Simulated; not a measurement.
# MgF2 (P4_2/mnm): Ca_Mg, q = −1, part 2 of 2

How does the lattice of MgF2 (P4_2/mnm) respond to Ca_Mg at charge −1, and which states lie at the filling edge? The model is a cell of 72 host atoms with 1 Mg taken out and 1 Ca put in.

Plane-wave PAW DFT, PBEsol; relaxation and single points of a defect supercell at fixed charge in a uniform background.

So far: The starting structure; Geometry, PBEsol.

## (3) Single point

Level of this step: plane-wave PAW DFT, PBEsol; single point of a charged defect supercell on the structure relaxed with PBEsol; PAW set soft_1.

The relaxed structure is kept and the sampling changed to a 2×2×2 shifted mesh. This run also reports how far each state near the gap is spread, and the spin density at the nuclei.

The sampling is now a 2×2×2 shifted mesh.

Contents of qm1_M1.point/input.yaml:

```yaml
crystal:
  checkpoint: "../qm1_M1.relax.run"
  host: checkpoint
total_charge: -1
basis:
  ecutwfc: 420
  xc_grid: 2
hamiltonian:
  xc: pbesol
  pseudopotentials: { kind: paw, paw: { folder: soft_1 }, xc_functional: pbe }
kpoints:
  mp_grid: { grid: [2, 2, 2], shift: [0.5, 0.5, 0.5] }
magnetization:
  spin_polarized: true
  initial_magnetization: 1
  spin_locking: { lock_magnetization: hard }
scf:
  occupations: { method: fermi_dirac, width: 0.01 }
  max_iter: 60
output:
  forces: true
  eigenvalues: true
  charged_corrections:
    epsilon: [2.03, 2.03, 2.06]
    static_epsilon: [5.73, 5.73, 4.84]
    defect_position: [0.5, 0.5, 0.666667]
  eigenstates: { localisation: true }
  populations: true
  efg: {}
  band_densities: [{ bands: [v1, v1] }, { bands: [c1, c1] }]
  write_density: true
  write_potential: true
  volumetric_format: npy
  elf: true
checkpoint:
  read: "../qm1_M1.relax.run"
  write: "../qm1_M1.point.run"
  compress: false
  write_wavefunctions: false
  write_every: 100000
```

Started as:

```console
dft run input.yaml --threads 4 --pin off --max-ram 7536MiB --backend cpu --events-out ev --progress --plain --runs-dir out
```

Numbers of over 12 decimals in the logs are rounded to 6 here.

What it wrote:

```text
[...]
crystal.checkpoint: the structure is that of <dir>, a `relax` run, at its step 4: its result, under pbesol at a charge of -1 e; 72 atoms read, 0 with a starting moment; crystal.structure_sha256 for this input is
[...]
Crystal: 72 atoms, lattice volume = 791.292 Å³
Basis set: ecut = 420 eV, 15483 PW (Γ), exchange–correlation on 128×128×128 points (8 copies of the dense FFT grid, shifted against one another)
Bands: 361, of which v1, the nominal top of the filled ones, is band 289 counted from 1 (288 counted from 0)
Symmetry: 1 space group operations
[...]
k-points: 4 of 8 (time reversal used)
[...]
Stability of the state it starts from, as read at its close in the collinear treatment: not read negative (Ritz values of 1 − χ₀K, real part plus size of imaginary part, from 1.0 to 1.2, by its mixing steps under no symmetry); [...]
Starting moments: Σ|m| = 1 μB on 72 of 72 sites; this step starts from the density that it was given
[...]
iter 1 solved again at ethr=4.07e-8 eV; its pass at ethr=3.10e-3 eV (dr2=2.35e-4 eV) is discarded
[...]
SCF iter   5: F=-84303.231160 eV  HF=-84303.231160 eV  |F-HF|=4.18e-9  |Δ(HF+E_count)|=   1.32e-7  Δρ=8.16e-7 (↑8.16e-7 ↓8.04e-7)  dr2=2.56e-8  dr2_m=7.57e-11  M=1.000 μB ∫|m|=1.014 μB  ethr=1.73e-11  ⟨swp⟩=11.5  Hψ=18151  notcnv=0
SCF 1 converged in 5 iterations: F = -84303.231160 eV  dr2 = 2.56e-8
[...]
SCF converged after 5 iterations
Magnetization: 1.0000 μB (289.0000 up, 288.0000 down)
Absolute magnetization: 1.0143 μB (∫|ρ↑−ρ↓|, with the PAW one-centre terms)
[...]
Per-site moments (μB) at R_I (Å): [(0.00364408, 0.819763), (0.00368608, 0.815278), (0.00237116, 0.822524), [... 69 left out ...]
Free energy (F): -84303.231160 eV
[...]
Internal energy: -84303.231160 eV  (E = F + TS)
E sigma→0 (E₀):  -84303.231160 eV
Fermi energy:    9.820847 (↑ 10.386331, ↓ 6.046547) eV
[...]
--- Forces (eV/Å), atoms counted from 1 ---
  atom   1  Mg     0.00553271    -0.00118887    -0.00145943
  atom   2  Mg     0.00386501     0.00026536     0.00653791
  [... 12 atoms left out ...]
  atom  15  F     -0.00205098    -0.00070339     0.00040045
  [... 12 atoms left out ...]
  atom  28  F      0.00037196    -0.00101134     0.00417154
  [... 5 atoms left out ...]
  atom  34  F      0.00094066    -0.00137607    -0.00611938
  [... 13 atoms left out ...]
  atom  48  F     -0.00036354     0.00135272     0.00332188
  [... 2 atoms left out ...]
  atom  51  F     -0.00016913     0.00069645     0.00066945
  [... 2 atoms left out ...]
  atom  54  F      0.00143685    -0.00073352    -0.00313640
  [... 1 atom left out ...]
  atom  56  Mg    -0.00413990     0.00112781     0.00125177
  [... 5 atoms left out ...]
  atom  62  Mg    -0.00009857     0.00260902    -0.00538735
  [... 5 atoms left out ...]
  atom  68  Ca    -0.00305590     0.00099571     0.00617208
  [... 2 atoms left out ...]
  atom  71  F      0.00177923     0.00264467    -0.00182544
  [... 1 atom left out ...]
  max |Σ_I F_I| component: 5.25e-6 eV/Å
--- PAW observables at the nuclei: V_zz in 10²¹ V/m², potentials from the cell's mean, atoms counted from 1 ---
  [... 28 lines on atoms farther from the defect left out ...]
  atom  15  F  V_zz =    -3.574085   η = 0.7877   by run symmetry: allowed
            electrostatic potential = -735.751674 V   contact ρ = 3115.211256 e/Å³   contact ρ_s (e/Å³): all electrons +0.388726, valence +0.401959
  [... 24 lines on atoms farther from the defect left out ...]
  atom  28  F  V_zz =    +4.526325   η = 0.6928   by run symmetry: allowed
[...]
atom  34  F  V_zz =    +4.524907   η = 0.6939   by run symmetry: allowed
[...]
atom  48  F  V_zz =    +4.526762   η = 0.6930   by run symmetry: allowed
[...]
atom  51  F  V_zz =    -4.615429   η = 0.3214   by run symmetry: allowed
[...]
atom  54  F  V_zz =    +4.520731   η = 0.6954   by run symmetry: allowed
[...]
atom  56  Mg V_zz =    +0.347168   η = 0.5444   by run symmetry: allowed
[...]
atom  62  Mg V_zz =    +0.346555   η = 0.5368   by run symmetry: allowed
[...]
atom  68  Ca V_zz =    +2.833150   η = 0.0051   by run symmetry: allowed
[...]
atom  71  F  V_zz =    -3.572846   η = 0.7876   by run symmetry: allowed
[...]
F Makov-Payne    = n/a  (the rows are of the electrons' constant alone; dft place-levels tells what screens the charge)
[...]
--- Band table (eV; the first three rows and the last of 8) ---
[...]
[... further k-points left out ...]
--- Löwdin populations: 72 sites ---
  site symbol       q [e]    m [muB]
     0     Mg      8.3761     0.0313
     1     Mg      8.3759     0.0316
  [... 12 atoms left out ...]
    14      F      7.7804     0.0042
  [... 12 atoms left out ...]
    27      F      7.7795     0.0040
  [... 5 atoms left out ...]
    33      F      7.7795     0.0040
  [... 13 atoms left out ...]
    47      F      7.7795     0.0040
  [... 2 atoms left out ...]
    50      F      7.7784     0.0047
  [... 2 atoms left out ...]
    53      F      7.7795     0.0040
  [... 1 atom left out ...]
    55     Mg      8.3690     0.0244
  [... 5 atoms left out ...]
    61     Mg      8.3690     0.0244
  [... 5 atoms left out ...]
    67     Ca      8.2869     0.0411
  [... 2 atoms left out ...]
    70      F      7.7804     0.0042
  [... 1 atom left out ...]
  spilling = 0.004561 (of n_electrons = 577.000000)
--- Band densities, each state counted as filled ---
  window                                       electrons  max residual (eV)  cut levels
  bands: [v1, v1]                    1.000000 + 1.000000             1.7e-4           0
  bands: [c1, c1]                    1.000000 + 1.000000             2.4e-4           0
```

It took 3.3 min on 4 threads of Arm Neoverse V1, shared host; peak memory 5.3 GiB; 13 min of CPU time.

Under PBEsol at a 2×2×2 shifted mesh the largest force component on this structure is 0.01 eV/Å.

From eigenstates.tsv, first k-point; energies on the run's zero. The participation number counts the atoms that a state is spread over, of 72; bands count from 0.

| spin | band | energy (eV) | occupation | participation | largest share on | share |
| --- | --- | --- | --- | --- | --- | --- |
| down | 282 | 1.955 | 1.00 | 32.0 | F69 | 0.06 |
| down | 283 | 1.960 | 1.00 | 32.3 | F23 | 0.05 |
| down | 284 | 2.012 | 1.00 | 24.1 | F59 | 0.10 |
| down | 285 | 2.030 | 1.00 | 34.5 | F3 | 0.07 |
| down | 286 | 2.046 | 1.00 | 25.8 | F21 | 0.07 |
| down | 287 | 2.238 | 1.00 | 44.0 | F4 | 0.03 |
| down | 288 | 9.855 | 0.00 | 70.3 | F51 | 0.02 |
| down | 289 | 11.060 | 0.00 | 55.2 | F51 | 0.03 |
| down | 290 | 11.109 | 0.00 | 53.8 | F65 | 0.03 |
| down | 291 | 11.159 | 0.00 | 58.4 | Ca68 | 0.05 |
| down | 292 | 11.760 | 0.00 | 3.0 | Ca68 | 0.56 |
| up | 283 | 1.952 | 1.00 | 32.3 | F23 | 0.05 |
| up | 284 | 2.005 | 1.00 | 24.1 | F59 | 0.10 |
| up | 285 | 2.022 | 1.00 | 34.2 | F3 | 0.07 |
| up | 286 | 2.038 | 1.00 | 25.8 | F21 | 0.07 |
| up | 287 | 2.231 | 1.00 | 44.0 | F4 | 0.03 |
| up | 288 | 9.785 | 1.00 | 70.2 | F51 | 0.02 |
| up | 289 | 10.992 | 0.00 | 55.1 | F51 | 0.03 |
| up | 290 | 11.041 | 0.00 | 54.0 | F65 | 0.03 |
| up | 291 | 11.092 | 0.00 | 58.9 | Ca68 | 0.05 |
| up | 292 | 11.714 | 0.00 | 3.2 | Ca68 | 0.55 |
| up | 293 | 11.959 | 0.00 | 5.3 | Ca68 | 0.42 |

Under PBEsol at the first k-point of a 2×2×2 shifted mesh, the highest filled state is spin up, spread over 70 of 72 atoms, and the lowest empty one, 0.07 eV above it, is spin down, spread over 70 of 72 atoms.

Valence electrons by atom (Löwdin), nearest atoms first, with the excess over far atoms of the same element, which can also hold differences between inequivalent host sites (the log counts sites from 0):

| atom | distance from the centre (Å) | electrons | excess |
| --- | --- | --- | --- |
| Ca68 | 0.00 | 8.287 | - |
| F71 | 2.15 | 7.780 | 0.000 |
| F15 | 2.15 | 7.780 | 0.000 |
| F48 | 2.19 | 7.779 | -0.001 |
| F54 | 2.19 | 7.779 | -0.001 |
| F28 | 2.19 | 7.779 | -0.001 |
| F34 | 2.19 | 7.779 | -0.001 |
| Mg62 | 3.12 | 8.369 | -0.007 |

The atoms' spheres hold 0.20 of the 1 μB, none over 0.01 μB.

Isotropic hyperfine couplings from the contact spin densities (Fermi contact term with core polarisation, no dipolar part), the largest:

| atom | isotope | distance from the centre (Å) | contact spin density (e/Å³) | A (MHz) |
| --- | --- | --- | --- | --- |
| F51 | 19F | 3.48 | 0.563 | 350.7 |
| F53 | 19F | 3.48 | 0.562 | 350.1 |
| F35 | 19F | 3.49 | 0.561 | 349.9 |
| F33 | 19F | 3.49 | 0.560 | 349.4 |
| F46 | 19F | 5.50 | 0.532 | 331.6 |
| F52 | 19F | 5.50 | 0.532 | 331.4 |
| F30 | 19F | 5.50 | 0.531 | 331.0 |
| F36 | 19F | 5.50 | 0.530 | 330.7 |
| F12 | 19F | 4.15 | 0.511 | 318.8 |
| F70 | 19F | 4.15 | 0.511 | 318.5 |

Spin density in the ab plane at fractional z = 0.667, through the centre, with atoms of Mg and F and Ca within 0.45 Å of it.

Ten even steps from '_' (0.00 × 1e-2 e/Å³) to '@' (1.05 × 1e-2 e/Å³), each cell a mean:
```
......::::::..................::::::::..........____
....::::::::..__________....::::::::....____________
::::::::::....__..--____..::::::::....____::++::__..
::::::::::::____++@@::__..::::::......____--%%--__..
..::::::::....__..--____..............______..____..
........__....________..........________________....
....__________................____....____..........
..____--##..__..::::::::::..____..##==____......::::
::____++%%..__..::::::::....____..--..____....::::::
....____..____..::::::....______________....::::::::
......______....::::..________________......::::....
......................__..::..__............::::....
....::::::..........____....__....::................
..::::::::....______________....::::....__________..
::::::::....______________....::::::..____::==..__..
::::::......__..**==____....::::::::..____**@@::__..
::::........____++--____....::::........__..::____..
......________________..........____....________....
....________________..........__________............
..____--==____..........::..____==##..__..::::::::::
..__..####____......::::::..____++##..__..::::::::::
..____....____....::::::::....__________..::::::::::
____________....::::::..........______....::::::....
..__............::::::..........::..........::::....
```
Columns run along a (9.3 Å), rows up along b (9.3 Å). Atoms in or near the plane, at fractional coordinates: Mg at (0.00, 0.00), F at (0.34, 0.34), F at (0.15, 0.15), Mg at (0.00, 0.50), F at (0.35, 0.84), F at (0.15, 0.65), Mg at (0.50, 0.00), F at (0.84, 0.35), F at (0.65, 0.16), Ca at (0.50, 0.50), F at (0.85, 0.85), F at (0.66, 0.66).

ELF in the ab plane at fractional z = 0.667, through the centre, with atoms of Mg and F and Ca within 0.45 Å of it. It is the smooth field of the valence electrons, not physical close to the nuclei.

Ten even steps from '_' (0.01) to '@' (0.84), each cell a mean:
```
::--__________..::--....------__________..--==....--
::__________..++%%%%##....::__________..**%%@@##::..
____________==%%@@%%@@##..____________--%%@@%%@@##::
____________==%%%%**@@%%--____________==%%%%**%%%%==
____________::##@@%%@@##--________..__..**@@@@@@##::
____::====::__--**%%##==..____--++**==....++##**--__
__--##%%@@##--__..::::______--##@@@@%%**..__....____
__++%%%%##@@##::____________==%%%%##%%%%--__________
__++@@%%##@@%%--____________..##@@%%@@%%--__________
__..##@@@@@@**..______--****--::##@@%%**..__________
--::::++##++::______::%%@@@@@@==..====::________..--
..--..__....________==@@@@@@@@%%..______________::::
::--__________..::..::%%@@@@@@##..______::----....--
::..________::++##**::==%%@@%%--______::**%%%%**::..
____________++%%@@@@##::::--::________++@@@@%%@@**..
__________..**@@####@@**..__________..++@@####@@%%::
____________++%%%%%%@@**..____________--##@@@@@@**::
____::==--....++%%%%##--____..--++++::..--**##**--__
__--##%%%%**::..::--..______==%%@@@@##--__......____
..**@@%%%%@@**..__________..**@@%%##@@##..__________
..**@@####@@##..__________..++@@%%##@@##::__________
__::##@@@@@@++..____________..##@@@@%%++____________
--::::**##++::________..----::..++**==..________..--
..--..__..____________::::..--__________________::::
```
Columns run along a (9.3 Å), rows up along b (9.3 Å). Atoms in or near the plane, at fractional coordinates: Mg at (0.00, 0.00), F at (0.34, 0.34), F at (0.15, 0.15), Mg at (0.00, 0.50), F at (0.35, 0.84), F at (0.15, 0.65), Mg at (0.50, 0.00), F at (0.84, 0.35), F at (0.65, 0.16), Ca at (0.50, 0.50), F at (0.85, 0.85), F at (0.66, 0.66).

Valence density in the ab plane at fractional z = 0.667, through the centre, with atoms of Mg and F and Ca within 0.45 Å of it. It is the smooth field of the valence electrons, not physical close to the nuclei.

Values in e/Å³, 13 rows by 16 columns, each cell a mean:
```
 6  0  0  0  0  0  0  4  6  0  0  0  0  1  0  4
 0  0  0  0  1  7  4  0  0  0  0  0  1  7  4  0
 0  0  0  0  1  4  3  0  0  0  0  0  1  3  2  0
 0  1  2  1  0  0  0  0  0  1  3  2  0  0  0  0
 0  2  9  4  0  0  0  0  0  1  8  4  0  0  0  0
 3  0  1  1  0  0  0  2  2  1  1  0  0  0  0  2
14  1  0  0  0  0  1  4  5  1  0  0  0  0  0  8
 1  0  0  0  1  2  1  1  1  0  0  0  1  3  1  1
 0  0  0  0  2  9  3  0  0  0  0  0  2  9  4  0
 0  0  0  0  1  2  1  0  0  0  0  0  0  1  0  0
 0  2  7  2  0  0  0  0  0  2  8  2  0  0  0  0
 0  2  6  2  0  0  0  0  0  1  4  1  0  0  0  0
12  1  0  0  0  0  0  7 11  1  0  0  0  0  0  7
```
Columns run along a (9.3 Å), rows up along b (9.3 Å). Atoms in or near the plane, at fractional coordinates: Mg at (0.00, 0.00), F at (0.34, 0.34), F at (0.15, 0.15), Mg at (0.00, 0.50), F at (0.35, 0.84), F at (0.15, 0.65), Mg at (0.50, 0.00), F at (0.84, 0.35), F at (0.65, 0.16), Ca at (0.50, 0.50), F at (0.85, 0.85), F at (0.66, 0.66).

From the caveats of place-levels on the PBEsol run of this state at a 2×2×2 shifted mesh, each cut to its opening words:

- charge −1 (1 μB): it parts from the run at its places by a charge that spreads by about 3.9 Å along one vector (1.6 Å or more is wide), by its potential at epsilon [2.03, 2.03, [...]
- charge −1 (1 μB): a band-filling correction moves a carrier to the host's band edge, which changes its energy by -0.823 eV
- charge −1 (1 μB): flagged: stability check not made

## (4) Outcome

```json
{
  "charge": "−1",
  "total moment": "1.00 μB, locked in the input",
  "energy gained in the first finished relaxation of this state as set up": "2.18 eV, from the randomly displaced start",
  "largest displacement from the ideal sites": "0.20 Å",
  "neighbours of Ca68": "F 2.15, F 2.15, F 2.19, F 2.19, F 2.19, F 2.19 Å",
  "move of Ca68 off its site": "0.00 Å",
  "highest filled state at the first k-point": "spin up, spread over 70 of 72 atoms",
  "lowest empty state at the first k-point": "0.07 eV above it, spin down, spread over 70 of 72 atoms"
}
```

**Reading.** At charge −1 the cell relaxes by 2.18 eV from its start (a figure that depends in part on that start) in its first finished relaxation; after the last one (PBEsol) atoms stand up to 0.20 Å from the ideal sites; at the first k-point the highest filled state is spread over 70 of 72 atoms and the lowest empty one lies 0.07 eV above it. place-levels (PBEsol) holds charge −1 at 1 μB, and puts (0/−1) at 6.93 eV (with band filling) above the valence top, with a gap of 6.89 eV. The energy fell by 2.178 eV from the randomly displaced start; against the sites as typed, F28 ends farthest off, by 0.20 Å, once the mean shift is taken out. Against a neutral run at the same places, place-levels reads the difference in charge as wide (3.91 Å where it is widest against the cell, wide from 1.61 Å); the carrier so read can be that of either run. Under PBEsol at a 2×2×2 shifted mesh, the place-levels run that reads this state adds a band-filling term of -0.82 eV, which it does where it finds carriers beyond a band edge of the host. Under PBEsol the spin or a carrier reads as spread out; as far as it is, those hyperfine couplings shrink as the cell grows and aren't those of a centre alone. What this leaves open: PBEsol makes the gap too small and tends to spread out bound carriers.

[Logs are printed without paths, hosts, clocks, repeated set-up lines and the standing remarks that a program may print on its own settings, such as how far it seeks lower states.]

[Hosts, paths, dates, database ids (printed as entryN), source tags and the programs' standing remarks are cut or masked in the printed files.]

[A defect's name tells the site on which it was built; relaxed atoms can leave that site.]

[For some hosts the program warned that the k-mesh of the response run may be too coarse for force constants and the static dielectric constant; such warnings are not shown here.]
